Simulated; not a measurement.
# FeI2: easy axis and its convergence, part 2 of 2

Wanted: the anisotropy energy of FeI2 on more than one mesh.

Plane-wave spin-polarised DFT; first run at PBEsol with U = 4.5 eV on Fe d; each input names its own settings.

So far, kernel scale: step 3 (anisotropy on a 6×3×4 mesh) 1.02.

## (4) Anisotropy on a 10×5×6 mesh

Level of this step: PBEsol with U = 4.5 eV on Fe d; plane-wave spin-polarised DFT, collinear, default PAW files, magnetocrystalline anisotropy from one run's states.

Differences of this size are sensitive to the sampling, so the pass is repeated on another mesh.

Contents of input.yaml:

```yaml
crystal:
  lattice:
    - [4.0375650635, 0.0, 0.0]
    - [-4.0375650634, 6.9932678288, 0.0]
    - [0.0, 0.0, 7.04060131]
  atoms:
    - { symbol: Fe, position: [0.0, 0.0, 0.0], spin: 3.6 }
    - { symbol: Fe, position: [0.0, 0.5, 0.0], spin: -3.6 }
    - { symbol: I, position: [0.33333333, 0.333333335, 0.2271585] }
    - { symbol: I, position: [0.33333333, 0.833333335, 0.2271585] }
    - { symbol: I, position: [0.66666667, 0.166666665, 0.7728415] }
    - { symbol: I, position: [0.66666667, 0.666666665, 0.7728415] }
magnetization:
  spin_polarized: true
kpoints:
  mp_grid: { grid: [10, 5, 6] }
hamiltonian:
  xc: pbesol
  hubbard:
    sites: [{ species: Fe, l: d, u_eff: 4.5, starting_ns: occupation_matrices }]
    projectors: ortho-atomic
scf:
  occupations: { method: fermi_dirac, width: 0.05 }
  lower_state_search: "off"
output:
  eigenstates:
    nscf_kmesh: { grid: [10, 5, 6] }
    top_band: c100
    magnetocrystalline_anisotropy: {}
checkpoint:
  read: ground.run
```

Started as:

```bash
dft run input.yaml --threads 4 --pin off --max-ram 8192MiB --backend cpu --events-out ev --progress --plain --runs-dir out
```

Numbers of over 12 decimals in the logs are rounded to 6 here.

The program printed:

```text
[...]
Crystal: 6 atoms, lattice volume = 198.797 Å³
Basis set: ecut = 420 eV, 3885 PW (Γ)
Bands: 65, of which v1, the nominal top of the filled ones, is band 50 counted from 1 (49 counted from 0)
Symmetry: 2 space group operations
k-points: 152 of 300
[...]
Starting moments: Σ|m| = 7.2 μB on 2 of 6 sites
[...]
SCF iter  17: F=-38624.780232 eV  HF=-38624.780232 eV  |F-HF|=9.46e-10  |Δ(HF+E_count)|=   1.67e-8  Δρ=4.99e-7 (↑4.99e-7 ↓4.95e-7)  dr2=4.82e-10  dr2_m=2.35e-10  M=0.000 μB ∫|m|=7.680 μB  ethr=1.91e-11  ⟨swp⟩=1.0  Hψ=53318  notcnv=0
SCF 1 converged in 17 iterations: F = -38624.780232 eV  dr2 = 4.82e-10
[...]
Magnetocrystalline anisotropy: 0 of 152 k-points coupled
Magnetocrystalline anisotropy: 42 of 152 k-points coupled
[...]
Magnetocrystalline anisotropy: 152 of 152 k-points coupled
[...]
SCF converged after 17 iterations
[...]
Magnetization: 0.0000 μB (50.0000 up, 50.0000 down)
Absolute magnetization: 7.6789 μB (∫|ρ↑−ρ↓|, with the PAW one-centre terms)
[...]
Per-site moments (μB) at R_I (Å): [(3.609018, 1.166131), (-3.609018, 1.166131), (-0.019406, 1.166131), (0.019406, 1.166131), (0.019406, 1.166131), (-0.019406, 1.166131)]
Free energy (F): -38624.780232 eV
[...]
Internal energy: -38624.780232 eV  (E = F + TS)
E sigma→0 (E₀):  -38624.780232 eV
Fermi energy:    7.296840 eV
[...]
--- Specified on-site occupations, and those of the state reported ---
  electrons in the specified blocks: 12.7279 specified, 12.7279 found
[...]
--- Band table (eV; the first three rows and the last of 304) ---
  k-point 0 ↑: bands = [... 46 lower, 5.8819, 5.9230, 6.0053, 6.1584, 8.5778, 8.6447, 8.8630, 9.4606, ... 11 higher]
  k-point 1 ↑: bands = [... 46 lower, 5.8653, 5.9058, 6.0366, 6.1527, 8.5752, 8.6454, 8.8852, 9.4584, ... 11 higher]
  k-point 2 ↑: bands = [... 46 lower, 5.8378, 5.8776, 6.0816, 6.1395, 8.5601, 8.6523, 8.9227, 9.4535, ... 11 higher]
  k-point 151 ↓: bands = [... 46 lower, 4.7442, 4.8263, 5.3882, 5.7894, 8.4272, 8.6795, 8.9121, 9.6422, ... 11 higher]
Occupation matrices written to <dir>
```

Elapsed: 5.9 min, on 4 threads of Arm Neoverse V1, shared host; peak memory 4.9 GiB.

Numbers from this step:

```yaml
free_energy: -38624.7802 eV
gap_by_band_count: 2.113 eV
symmetry_operations: 2
gap_on_the_k_mesh: 2.113 eV
final_state: antiferromagnetic
electrons_in_the_hubbard_shells: 6.364, 6.364 electrons
kernel_scale: 1.015
goldstone_residual: 0.008751
```

Force theorem, second variation; meV a cell from the first direction. Anisotropy, by row:

| x | y | z | energy (meV) | energy tetrahedra (meV) | beyond first order (meV) | on atom Fe1 (meV) | on atom Fe2 (meV) | on atom I3 (meV) | on atom I4 (meV) | on atom I5 (meV) |
| --- | --- | --- | --- | --- | --- | --- | --- | --- | --- | --- |
| 1 | 0 | 0 | 0 | 0 | 0.9839 | 0 | 0 | 0 | 0 | 0 |
| 0 | 1 | 0 | 3.587 | 3.587 | 0.02141 | 1.409 | 1.409 | 0.4877 | 0.4877 | 0.4877 |
| 0 | 0 | 1 | 0.2367 | 0.2367 | 3.182 | -0.5944 | -0.5944 | 0.1409 | 0.1409 | 0.1409 |
| 0.7071 | 0.7071 | 0 | 0.009873 | 0.009873 | 0.8045 | -0.2445 | -0.2445 | 0.1249 | 0.1249 | 0.1249 |
| 0.7071 | -0.7071 | 0 | 3.583 | 3.583 | 0.03397 | 1.658 | 1.658 | 0.3587 | 0.3587 | 0.3587 |
| 0 | 0.7071 | 0.7071 | 2.525 | 2.525 | 0.7705 | 0.6376 | 0.6376 | 0.4758 | 0.4758 | 0.4758 |
| 0 | 0.7071 | -0.7071 | 0.5624 | 0.5624 | 0.5466 | 0.1579 | 0.1579 | 0.1449 | 0.1449 | 0.1449 |
| 0.7071 | 0 | 0.7071 | 0.9266 | 0.9266 | 5.058 | -0.2374 | -0.2374 | 0.04287 | 0.04287 | 0.04287 |
| -0.7071 | 0 | 0.7071 | -0.6402 | -0.6402 | 0.1619 | -0.3549 | -0.3549 | 0.08041 | 0.08041 | 0.08041 |
| 0.36 | 0.48 | 0.8 | 1.438 | 1.438 | 3.712 | -0.1678 | -0.1678 | 0.273 | 0.273 | 0.273 |

The directions spread over 4.23 meV a cell, the easiest of those tried, (-0.71, 0.00, 0.71), lying 45° from the conventional c axis. The largest of the run's measures of uncertainty (scatter between sub-meshes where computed, gap between the sums, terms beyond first order) is 5.06 meV.

## (5) Anisotropy on a 12×6×6 mesh

Differences of this size are sensitive to the sampling, so the pass is repeated on another mesh.

input.yaml: that of step 4 with these lines changed.

```diff
@@ -26,3 +26,3 @@
   eigenstates:
-    nscf_kmesh: { grid: [10, 5, 6] }
+    nscf_kmesh: { grid: [12, 6, 6] }
     top_band: c100
```

The program printed:

```text
[...]
Crystal: 6 atoms, lattice volume = 198.797 Å³
Basis set: ecut = 420 eV, 3885 PW (Γ)
Bands: 65, of which v1, the nominal top of the filled ones, is band 50 counted from 1 (49 counted from 0)
Symmetry: 2 space group operations
k-points: 152 of 300
[...]
Starting moments: Σ|m| = 7.2 μB on 2 of 6 sites
[...]
SCF iter  17: F=-38624.780232 eV  HF=-38624.780232 eV  |F-HF|=9.46e-10  |Δ(HF+E_count)|=   1.67e-8  Δρ=4.99e-7 (↑4.99e-7 ↓4.95e-7)  dr2=4.82e-10  dr2_m=2.35e-10  M=0.000 μB ∫|m|=7.680 μB  ethr=1.91e-11  ⟨swp⟩=1.0  Hψ=53318  notcnv=0
SCF 1 converged in 17 iterations: F = -38624.780232 eV  dr2 = 4.82e-10
[...]
Magnetocrystalline anisotropy: 0 of 220 k-points coupled
Magnetocrystalline anisotropy: 42 of 220 k-points coupled
[...]
Magnetocrystalline anisotropy: 220 of 220 k-points coupled
[...]
SCF converged after 17 iterations
[...]
Magnetization: 0.0000 μB (50.0000 up, 50.0000 down)
Absolute magnetization: 7.6789 μB (∫|ρ↑−ρ↓|, with the PAW one-centre terms)
[...]
Per-site moments (μB) at R_I (Å): [(3.609018, 1.166131), (-3.609018, 1.166131), (-0.019406, 1.166131), (0.019406, 1.166131), (0.019406, 1.166131), (-0.019406, 1.166131)]
Free energy (F): -38624.780232 eV
[...]
Internal energy: -38624.780232 eV  (E = F + TS)
E sigma→0 (E₀):  -38624.780232 eV
Fermi energy:    7.296840 eV
[...]
--- Specified on-site occupations, and those of the state reported ---
  electrons in the specified blocks: 12.7279 specified, 12.7279 found
[...]
--- Band table (eV; the first three rows and the last of 304) ---
  k-point 0 ↑: bands = [... 46 lower, 5.8819, 5.9230, 6.0053, 6.1584, 8.5778, 8.6447, 8.8630, 9.4606, ... 11 higher]
  k-point 1 ↑: bands = [... 46 lower, 5.8653, 5.9058, 6.0366, 6.1527, 8.5752, 8.6454, 8.8852, 9.4584, ... 11 higher]
  k-point 2 ↑: bands = [... 46 lower, 5.8378, 5.8776, 6.0816, 6.1395, 8.5601, 8.6523, 8.9227, 9.4535, ... 11 higher]
  k-point 151 ↓: bands = [... 46 lower, 4.7442, 4.8263, 5.3882, 5.7894, 8.4272, 8.6795, 8.9121, 9.6422, ... 11 higher]
Occupation matrices written to <dir>
```

It took 7.3 min on 4 threads; peak memory 4 GiB; 29 min of CPU time.

Read from the output:

| Item | Value |
| --- | --- |
| free energy | -38624.7802 eV |
| gap by band count | 2.113 eV |
| symmetry operations | 2 |
| gap on the k-mesh | 2.113 eV |
| final state | antiferromagnetic |
| electrons in the Hubbard shells | 6.364, 6.364 electrons |
| kernel scale | 1.015 |
| Goldstone residual | 0.008773 |

Force theorem, second variation; meV a cell from the first direction. Anisotropy, by row:

| x | y | z | energy (meV) | energy tetrahedra (meV) | beyond first order (meV) | spread (meV) | spread tetrahedra (meV) | on atom Fe1 (meV) | on atom Fe2 (meV) | on atom I3 (meV) | on atom I4 (meV) | on atom I5 (meV) |
| --- | --- | --- | --- | --- | --- | --- | --- | --- | --- | --- | --- | --- |
| 1 | 0 | 0 | 0 | 0 | 0.984 | 0 | 0 | 0 | 0 | 0 | 0 | 0 |
| 0 | 1 | 0 | 3.587 | 3.587 | 0.02141 | 0.09539 | 0.09539 | 1.409 | 1.409 | 0.4878 | 0.4878 | 0.4878 |
| 0 | 0 | 1 | 0.2384 | 0.2384 | 3.182 | 0.1174 | 0.1174 | -0.5943 | -0.5943 | 0.1414 | 0.1414 | 0.1414 |
| 0.7071 | 0.7071 | 0 | 0.01015 | 0.01015 | 0.8045 | 0.06246 | 0.06246 | -0.2445 | -0.2445 | 0.125 | 0.125 | 0.125 |
| 0.7071 | -0.7071 | 0 | 3.583 | 3.583 | 0.03397 | 0.07038 | 0.07038 | 1.658 | 1.658 | 0.3588 | 0.3588 | 0.3588 |
| 0 | 0.7071 | 0.7071 | 2.526 | 2.526 | 0.7706 | 0.1601 | 0.1601 | 0.6375 | 0.6375 | 0.4762 | 0.4762 | 0.4762 |
| 0 | 0.7071 | -0.7071 | 0.5633 | 0.5633 | 0.5466 | 0.06178 | 0.06178 | 0.158 | 0.158 | 0.1452 | 0.1452 | 0.1452 |
| 0.7071 | 0 | 0.7071 | 0.9273 | 0.9273 | 5.058 | 0.1141 | 0.1141 | -0.2372 | -0.2372 | 0.04299 | 0.04299 | 0.04299 |
| -0.7071 | 0 | 0.7071 | -0.6391 | -0.6391 | 0.1619 | 0.05838 | 0.05838 | -0.355 | -0.355 | 0.08072 | 0.08072 | 0.08072 |
| 0.36 | 0.48 | 0.8 | 1.439 | 1.439 | 3.712 | 0.17 | 0.17 | -0.1678 | -0.1678 | 0.2733 | 0.2733 | 0.2733 |

The directions spread over 4.23 meV a cell, the easiest of those tried, (-0.71, 0.00, 0.71), lying 45° from the conventional c axis. The largest of the run's measures of uncertainty (scatter between sub-meshes where computed, gap between the sums, terms beyond first order) is 5.06 meV.

## (6) Convergence

| mesh | range of energies (meV a cell) | easiest, from c (°) | time |
| --- | --- | --- | --- |
| 6×3×4 | 4.24 | 45 | 3.6 min |
| 10×5×6 | 4.23 | 45 | 5.9 min |
| 12×6×6 | 4.23 | 45 | 7.3 min |

## (7) Summary of results

| Item | Value |
| --- | --- |
| spread of the directions' energies | 4.23 meV a cell |
| largest measure of uncertainty | 5.06 meV |

**Reading.** The easy direction is not determined: the directions spread over 4.23 meV a cell, while its error estimate, its scatter between sub-meshes or the gap between its two sums reaches 5.06 meV. Between the last two meshes the direction of the smeared sum stays and the size goes from 4.23 to 4.23 meV. The run's own quadratic fit puts the easiest axis at (-0.75, -0.37, 0.55), 56° from c, and the hardest at (0.35, -0.93, -0.15), 5.89 meV higher.

What this leaves open: The dipole–dipole energy is not included. The cell is a computed entry of a database, at its computed volume; whether it is the phase that this substance takes at low temperature was not checked, so the results belong to this structure alone. The program's own search for lower states was off in the run that this rests on.

[Logs and program files are shortened in this print: banners, set-up blocks, solver, clock and traceback lines can be left out without a mark of their own.]

[Logs are printed without paths, hosts, clocks, repeated set-up lines and the standing remarks that a program may print on its own settings, such as how far it seeks lower states.]

[Hosts, paths, dates, database ids (printed as entryN), source tags and the programs' standing remarks are cut or masked in the printed files.]

[Where a cell is said to come from a database of computed structures, the database is the Materials Project.]
